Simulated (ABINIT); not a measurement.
# Excitons of WSe2 (P6_3/mmc) on ever denser meshes

Wanted: excitons and ε₂ of WSe2 (P6_3/mmc), with cost.

Calculated with ABINIT 10.8.3; PBE and many-body steps on it, plane waves.

Report form: the programs' logs are mostly left out.

The database entry behind the starting cell differs from later determinations by our own check (a about 0.2 % long), so it need not match the best structure at ambient conditions.

## 1. The starting structure

Symmetry: P6_3/mmc, No. 194, hexagonal system. The conventional cell has a = 3.290 Å, b = 3.290 Å, c = 12.970 Å, α = 90.00°, β = 90.00°, γ = 120.00°. Nearest to W lie 6 Se at 2.53 Å. Se has 3 W at 2.53 Å nearest. Farther neighbours and most contacts between anions are not listed.

The cell and positions come from the Crystallography Open Database and are kept as given unless a step says otherwise. Spin-orbit coupling is left out unless a step names it.

## 2. Empty states on the mesh, 3×3×1 mesh, 226 bands

This step: ABINIT 10.8.3; DFT, PBE, plane waves, norm-conserving pseudopotentials.

The sums over transitions need many empty states on a uniform mesh; this step solves for them.

The input, run.abi:

```
acell 3*1.0 Angstrom
rprim 
  3.290000000028 -0.000000000007 0.000000000000
  -1.645000000008 2.849223578479 0.000000000000
  0.000000000000 0.000000000000 12.970000000000
ntypat 2
znucl 74 34
natom 6
typat 1 1 2 2 2 2
xred 
  0.333333333333 0.666666666667 0.250000000000
  0.666666666667 0.333333333333 0.750000000000
  0.333333333333 0.666666666667 0.621000000000
  0.666666666667 0.333333333333 0.121000000000
  0.333333333333 0.666666666667 0.879000000000
  0.666666666667 0.333333333333 0.379000000000
pp_dirpath "pseudos"
pseudos "W.upf, Se.upf"
ecut 58
ngkpt 3 3 1
nshiftk 1
shiftk 0 0 0
kptopt 1
chksymbreak 0
iscf -2
irdden 1
istwfk *1
nband 226
nbdbuf 20
tolwfr 1e-09
nstep 60
prtvol 0
indata_prefix "in"
outdata_prefix "out"
tmpdata_prefix "tmp"
```

Launch:

```console
$ OMP_NUM_THREADS=1 mpirun -n 3 abinit run.abi > log
```

Elapsed: 4.1 min, on 3 MPI ranks of Arm Neoverse V1, shared host; peak memory 0.54 GiB.

Numbers from this step:

| Quantity | Value |
| --- | --- |
| gap | 1.330 eV |
| k of the valence top | 0, 0, 0 |
| k of the conduction bottom | 0.3333, 0.3333, 0 |
| least direct gap | 1.524 eV |
| k points computed | 3 |
| lowest point of the top converged band, above the valence top | 55.1085 eV |

On this mesh the gap is 1.330 eV.

The density comes from a self-consistent run that is not shown.

## 3. Screening, 3×3×1 mesh, 206 bands, screening to 130.6 eV

The RPA dielectric matrix is built and inverted for each q.

This step: RPA screening on PBE, plane waves, norm-conserving pseudopotentials.

Changes to run.abi since step 2:

```diff
@@ -24,10 +24,11 @@
 chksymbreak 0
-iscf -2
-irdden 1
 istwfk *1
-nband 226
-nbdbuf 20
-tolwfr 1e-09
-nstep 60
-prtvol 0
+occopt 1
+irdwfk 1
+optdriver 3
+nband 206
+ecuteps 4.8
+inclvkb 2
+awtr 1
+symchi 1
 indata_prefix "in"
```

Launch:

```console
$ OMP_NUM_THREADS=1 mpirun -n 4 abinit run.abi > log
```

The job ended after 2.9 min (4 MPI ranks; peak memory 2.8 GiB; 12 min of CPU time).

Numbers from this step:

* ε∞ with local fields, on this mesh, along the program's q direction: 18.75
* the same without local fields: 21.02
* plasma frequency: 37.50 eV
* plane waves in the screening matrix: 403

Local fields lower ε∞ by 11 %. On a Γ-centred mesh this coarse the value itself is usually too large, while a short band sum pulls it down.

## 4. Self-energy, 3×3×1 mesh, 206 bands, screening to 130.6 eV

The self-energy is evaluated for the states that the input lists, and the levels follow from it, in one-shot runs by the linearised quasiparticle equation.

This step: G0W0 on PBE, plane waves, norm-conserving pseudopotentials.

Changes to run.abi since step 3:

```diff
@@ -27,8 +27,17 @@
 irdwfk 1
-optdriver 3
+optdriver 4
 nband 206
+gwcalctyp 0
+ecutsigx 58
+symsigma 1
+nkptgw 2
+kptgw 
+  0.0000000000 0.0000000000 0.0000000000
+  0.3333333333 0.3333333333 0.0000000000
+bdgw 
+  61 64
+  61 64
 ecuteps 4.8
-inclvkb 2
-awtr 1
-symchi 1
+irdscr 1
+ppmodel 1
 indata_prefix "in"
```

The job ended after 23 s (4 MPI ranks; peak memory 2 GiB; 91 s of CPU time).

Numbers from this step:

| Property | Result |
| --- | --- |
| G0W0 gap on the points computed | 1.880 eV |
| starting gap on the mesh | 1.330 eV |
| k of the valence top | 0, 0, 0 |
| k of the conduction bottom | 0.3333, 0.3333, 0 |
| least direct G0W0 gap on the computed points | 2.137 eV |

The gap on the mesh goes from 1.33 eV to 1.88 eV, a correction of +0.55 eV.

The gap opens by 0.550 eV; the next steps shift the empty bands rigidly by 0.613 eV, the correction at the start's least direct gap.

## 5. Excitons

Light makes an electron and a hole together. The Bethe-Salpeter equation adds their screened attraction and their exchange, in a window of bands around the gap.

This step: Bethe-Salpeter equation on PBE with a scissors shift, plane waves, norm-conserving pseudopotentials.

Changes to run.abi since step 4:

```diff
@@ -27,17 +27,17 @@
 irdwfk 1
-optdriver 4
-nband 206
-gwcalctyp 0
-ecutsigx 58
-symsigma 1
-nkptgw 2
-kptgw 
-  0.0000000000 0.0000000000 0.0000000000
-  0.3333333333 0.3333333333 0.0000000000
-bdgw 
-  61 64
-  61 64
-ecuteps 4.8
+optdriver 99
+bs_calctype 1
+mbpt_sciss 0.613 eV
+bs_loband 56
+nband 70
+bs_exchange_term 1
+bs_coulomb_term 11
+bs_coupling 0
+bs_algorithm 1
+bs_freq_mesh 0 5 0.05 eV
+zcut 0.1 eV
+ecuteps 3
+ecutwfn 29
+inclvkb 2
 irdscr 1
-ppmodel 1
 indata_prefix "in"
```

Elapsed: 24 s, on 4 MPI ranks; peak memory 0.8 GiB; 95 s of CPU time.

Numbers from this step:

| Quantity | Value |
| --- | --- |
| direct gap of the transition levels | 2.137 eV |
| transitions in the window | 504 |
| first strong exciton (over a fiftieth of the strongest listed) | 1.836 eV |
| lowest state | 1.834 eV |
| binding of the lowest state below the direct gap | 0.3031 eV |
| Coulomb term of one mesh cell | 0.2116 eV |

The binding is 1.4 times the screened Coulomb term of one mesh cell (0.21 eV), so it is not shown settled.

The lowest state lies at 1.834 eV, 0.303 eV under the direct gap.

Lines within 3 meV are set at the lowest of them, and the highest group, which the list may cut short, is left out. Exciton lines, with heights relative to the strongest:

```
position (eV)  lines merged  oscillator strength, relative
        1.834             4                            100
        2.331             4                            3.9
        2.466             1                            0.0
        2.509             1                            5.2
        2.700             1                            0.0
        2.818             1                            0.0
        3.006             2                            0.0
```

Mean over the three Cartesian directions of q; broadening 0.1 eV; transition window only. Limits: finite bands, cutoff and mesh; no spin-orbit coupling; coarse k mesh; exciton not shown settled in the k mesh. Table of ε₂ by photon energy; read off at these points:

```
photon energy (eV)     BSE  no electron-hole interaction  Kohn-Sham, no shift
              0.00       0                             0                    0
              0.15  0.0650                        0.0394               0.0954
              0.25   0.111                        0.0665                0.164
              0.40   0.186                         0.110                0.281
              0.55   0.277                         0.159                0.430
              0.70   0.393                         0.218                0.641
              0.80   0.493                         0.264                0.841
              0.95   0.699                         0.349                 1.31
              1.10    1.02                         0.465                 2.25
              1.20    1.37                         0.568                 3.56
              1.35    2.28                         0.788                 9.25
              1.50    4.50                          1.15                 32.8
              1.60    8.32                          1.55                 26.4
              1.75    30.9                          2.69                 28.8
              1.85    53.0                          4.39                 18.2
              1.90    38.7                          5.92                 12.1
              2.05    10.3                          20.1                 7.66
              2.15    5.97                          34.9                 5.86
              2.30    5.25                          23.3                 2.81
              2.45    4.91                          20.3                 2.38
              2.55    4.52                          9.61                 2.93
              2.70    2.53                          7.64                 6.98
              2.85    2.72                          3.59                 4.61
              2.95    3.98                          2.59                 4.34
              3.10    10.4                          2.50                 4.67
              3.25    6.71                          4.69                 7.83
              3.40    9.63                          6.34                 17.9
              3.50    14.9                          4.23                 38.5
              3.65    32.9                          4.70                 27.6
              3.70    40.8                          4.64                 20.2
              3.80    31.5                          5.97                 12.6
              3.90    20.4                          9.14                 11.3
              4.05    9.93                          24.1                 11.2
              4.20    8.22                          39.0                 15.3
              4.30    10.3                          21.8                 11.3
              4.40    13.3                          13.3                 6.89
              4.45    10.0                          11.4                 6.37
              4.60    3.60                          11.1                 3.86
              4.75    2.54                          14.3                 4.17
              4.85    2.47                          15.0                 6.53
              5.00    1.70                          7.17                 5.57
```

## 6. Model screening

Changes to run.abi since step 5:

```diff
@@ -30,6 +30,6 @@
 mbpt_sciss 0.613 eV
-bs_loband 56
-nband 70
+bs_loband 61
+nband 64
 bs_exchange_term 1
-bs_coulomb_term 11
+bs_coulomb_term 21
 bs_coupling 0
@@ -41,3 +41,4 @@
 inclvkb 2
-irdscr 1
+mdf_epsinf 18.75
+irdden 1
 indata_prefix "in"
```

Run time: 8.1 s. Hardware: 4 MPI ranks; peak memory 0.8 GiB.

Numbers from this step:

| Quantity | Value |
| --- | --- |
| direct gap of the transition levels | 2.137 eV |
| transitions in the window | 36 |
| first strong exciton (over a fiftieth of the strongest listed) | 1.930 eV |
| lowest state | 1.928 eV |
| binding of the lowest state below the direct gap | 0.2087 eV |
| Coulomb term of one mesh cell | 0.2116 eV |

The binding is 0.99 times the screened Coulomb term of one mesh cell (0.21 eV), so it is not shown settled.

The lowest state lies at 1.928 eV, 0.209 eV under the direct gap.

The ε₂ has structure finer than the step of the table below, so its rows give means over 0.2 eV, whole bins alone (the curve runs from 0 to 5 eV). Peaks (eV: height): BSE 1.95: 42.3; no electron-hole interaction 2.15: 34.6, 2.35: 27.3; Kohn-Sham, no shift 1.55: 33.4, 1.75: 28.2.

Mean over the three Cartesian directions of q; broadening 0.1 eV; transition window only. Limits: finite bands, cutoff and mesh; no spin-orbit coupling; coarse k mesh; exciton not shown settled in the k mesh. The ε₂ by photon energy; means over each step:

```
photon energy (eV)     BSE  no electron-hole interaction  Kohn-Sham, no shift
               0.2  0.0585                        0.0412                0.110
               0.4   0.125                        0.0865                0.243
               0.6   0.209                         0.141                0.434
               0.8   0.328                         0.214                0.765
               1.0   0.519                         0.319                 1.48
               1.2   0.871                         0.487                 3.67
               1.4    1.66                         0.791                 16.2
               1.6    4.17                          1.45                 27.4
               1.8    19.1                          3.45                 22.1
               2.0    30.7                          14.6                 5.78
               2.2    15.9                          27.9                 1.99
               2.4    5.14                          22.9                 1.04
               2.6    1.80                          6.38                0.717
               2.8   0.968                          2.11                0.808
               3.0   0.676                          1.09                 1.61
               3.2   0.733                         0.740                0.980
               3.4    1.73                         0.789                 1.24
               3.6    1.11                          1.61                 1.14
               3.8    1.12                          1.00                 1.07
               4.0    1.03                          1.26                0.304
               4.2    1.26                          1.10                0.157
               4.4   0.355                          1.15                0.107
               4.6   0.171                         0.329               0.0807
               4.8   0.113                         0.168               0.0643
```

## 7. Empty states on the mesh, 6×6×2 mesh, 76 bands

This step: DFT, PBE, plane waves, norm-conserving pseudopotentials.

Changes to run.abi since step 6:

```diff
@@ -19,3 +19,3 @@
 ecut 58
-ngkpt 3 3 1
+ngkpt 6 6 2
 nshiftk 1
@@ -24,21 +24,10 @@
 chksymbreak 0
+iscf -2
+irdden 1
 istwfk *1
-occopt 1
-irdwfk 1
-optdriver 99
-bs_calctype 1
-mbpt_sciss 0.613 eV
-bs_loband 61
-nband 64
-bs_exchange_term 1
-bs_coulomb_term 21
-bs_coupling 0
-bs_algorithm 1
-bs_freq_mesh 0 5 0.05 eV
-zcut 0.1 eV
-ecuteps 3
-ecutwfn 29
-inclvkb 2
-mdf_epsinf 18.75
-irdden 1
+nband 76
+nbdbuf 6
+tolwfr 1e-09
+nstep 60
+prtvol 0
 indata_prefix "in"
```

Elapsed: 3.1 min, on 4 MPI ranks; peak memory 0.74 GiB.

This step gave:

```yaml
gap: 0.9782 eV
k_of_the_valence_top: 0, 0, 0
k_of_the_conduction_bottom: 0.1667, 0.1667, 0
least_direct_gap: 1.524 eV
k_points_computed: 14
lowest_point_of_the_top_converged_band_above_the_valence_top: 2.855 eV
```

On this mesh the gap is 0.978 eV.

## 8. k mesh (6×6×2)

This step: Bethe-Salpeter equation on PBE with a scissors shift, plane waves, norm-conserving pseudopotentials.

Changes to run.abi since step 7:

```diff
@@ -24,10 +24,21 @@
 chksymbreak 0
-iscf -2
+istwfk *1
+occopt 1
+irdwfk 1
+optdriver 99
+bs_calctype 1
+mbpt_sciss 0.613 eV
+bs_loband 61
+nband 64
+bs_exchange_term 1
+bs_coulomb_term 21
+bs_coupling 0
+bs_algorithm 1
+bs_freq_mesh 0 5 0.05 eV
+zcut 0.1 eV
+ecuteps 3
+ecutwfn 29
+inclvkb 2
+mdf_epsinf 18.75
 irdden 1
-istwfk *1
-nband 76
-nbdbuf 6
-tolwfr 1e-09
-nstep 60
-prtvol 0
 indata_prefix "in"
```

Elapsed: 24 s, on 4 MPI ranks; peak memory 2.3 GiB; 98 s of CPU time.

This step gave:

* direct gap of the transition levels: 2.137 eV
* transitions in the window: 288
* first strong exciton (over a fiftieth of the strongest listed): 2.040 eV
* lowest state: 2.040 eV
* binding of the lowest state below the direct gap: 0.09657 eV
* Coulomb term of one mesh cell: 0.1058 eV

The binding is 0.91 times the screened Coulomb term of one mesh cell (0.11 eV), so it is not shown settled.

The lowest state lies at 2.040 eV, 0.097 eV under the direct gap.

Mean over the three Cartesian directions of q; broadening 0.1 eV; transition window only. Limits: finite bands, cutoff and mesh; no spin-orbit coupling; exciton not shown settled in the k mesh. Table of ε₂ by photon energy; read off at these points:

```
photon energy (eV)     BSE  no electron-hole interaction  Kohn-Sham, no shift
              0.00       0                             0                    0
              0.20  0.0207                        0.0176               0.0406
              0.40  0.0431                        0.0365               0.0875
              0.60  0.0696                        0.0584                0.150
              0.80   0.104                        0.0857                0.246
              1.00   0.151                         0.122                0.424
              1.20   0.225                         0.176                0.867
              1.40   0.356                         0.264                 2.81
              1.60   0.642                         0.430                 8.35
              1.65   0.771                         0.497                 9.72
              1.80    1.56                         0.838                 6.32
              2.00    7.26                          2.56                 3.91
              2.15    9.35                          7.20                 4.93
              2.20    8.86                          8.05                 4.56
              2.30    5.46                          9.69                 6.12
              2.40    3.48                          6.81                 7.29
              2.60    5.93                          3.74                 11.3
              2.65    5.88                          4.59                 13.4
              2.80    6.41                          4.60                 6.74
              3.00    9.92                          7.09                 5.29
              3.20    12.4                          10.8                 3.34
              3.30    7.06                          13.1                 3.13
              3.40    5.19                          7.21                 3.53
              3.60    3.94                          5.44                 1.13
              3.80    3.02                          3.42                0.549
              4.00    2.27                          3.57                0.288
              4.20   0.821                          1.21                0.192
              4.40   0.389                         0.586                0.140
              4.60   0.233                         0.300                0.108
              4.80   0.164                         0.200               0.0860
              5.00   0.123                         0.146               0.0701
```

The window of bands is narrower than in the first exciton run, so this row is not like for like with it.

## 9. Empty states on the mesh, 9×9×2 mesh, 76 bands

This step: DFT, PBE, plane waves, norm-conserving pseudopotentials.

Changes to run.abi since step 8:

```diff
@@ -19,3 +19,3 @@
 ecut 58
-ngkpt 6 6 2
+ngkpt 9 9 2
 nshiftk 1
@@ -24,21 +24,10 @@
 chksymbreak 0
+iscf -2
+irdden 1
 istwfk *1
-occopt 1
-irdwfk 1
-optdriver 99
-bs_calctype 1
-mbpt_sciss 0.613 eV
-bs_loband 61
-nband 64
-bs_exchange_term 1
-bs_coulomb_term 21
-bs_coupling 0
-bs_algorithm 1
-bs_freq_mesh 0 5 0.05 eV
-zcut 0.1 eV
-ecuteps 3
-ecutwfn 29
-inclvkb 2
-mdf_epsinf 18.75
-irdden 1
+nband 76
+nbdbuf 6
+tolwfr 1e-09
+nstep 60
+prtvol 0
 indata_prefix "in"
```

Elapsed: 4.6 min, on 4 MPI ranks; peak memory 0.93 GiB; 18 min of CPU time.

This step gave:

- gap: 1.074 eV
- k of the valence top: 0, 0, 0
- k of the conduction bottom: 0.2222, 0.1111, 0
- least direct gap: 1.524 eV
- k points computed: 24
- lowest point of the top converged band, above the valence top: 2.855 eV

On this mesh the gap is 1.074 eV.

## 10. k mesh (9×9×2)

This step: Bethe-Salpeter equation on PBE with a scissors shift, plane waves, norm-conserving pseudopotentials.

Changes to run.abi since step 9:

```diff
@@ -24,10 +24,21 @@
 chksymbreak 0
-iscf -2
+istwfk *1
+occopt 1
+irdwfk 1
+optdriver 99
+bs_calctype 1
+mbpt_sciss 0.613 eV
+bs_loband 61
+nband 64
+bs_exchange_term 1
+bs_coulomb_term 21
+bs_coupling 0
+bs_algorithm 1
+bs_freq_mesh 0 5 0.05 eV
+zcut 0.1 eV
+ecuteps 3
+ecutwfn 29
+inclvkb 2
+mdf_epsinf 18.75
 irdden 1
-istwfk *1
-nband 76
-nbdbuf 6
-tolwfr 1e-09
-nstep 60
-prtvol 0
 indata_prefix "in"
```

It took 54 s on 4 MPI ranks; peak memory 3.8 GiB; 3.6 min of CPU time.

Numbers from this step:

| Quantity | Value |
| --- | --- |
| direct gap of the transition levels | 2.137 eV |
| transitions in the window | 648 |
| first strong exciton (over a fiftieth of the strongest listed) | 2.057 eV |
| lowest state | 2.057 eV |
| binding of the lowest state below the direct gap | 0.08022 eV |
| Coulomb term of one mesh cell | 0.08075 eV |

The binding is 0.99 times the screened Coulomb term of one mesh cell (0.08 eV), so it is not shown settled.

The lowest state lies at 2.057 eV, 0.080 eV under the direct gap.

The window of bands is narrower than in the first exciton run, so this row is not like for like with it.

(Continued in part 2 of 2.)

[Paths, hosts, dates, memory and timing lines, banners, echoed tables and standing remarks are left out of the program output.]

[Logs are printed without paths, hosts, clocks, repeated set-up lines and the standing remarks that a program may print on its own settings, such as how far it seeks lower states.]

[Runs of the session that timed out or met a known fault of the program may be left out.]

[Hosts, paths, dates, database ids (printed as entryN), source tags and the programs' standing remarks are cut or masked in the printed files.]

[G0W0 gaps are taken among the corrected bands and points alone; a level outside them can change the order at an edge.]

[Where the unnamed code stands beside ABINIT at settings called matched, ABINIT's density can come from a denser mesh and the files from another edition; pairs whose starting gaps differed by over 0.03 eV were left out, so agreement reads better than it is.]
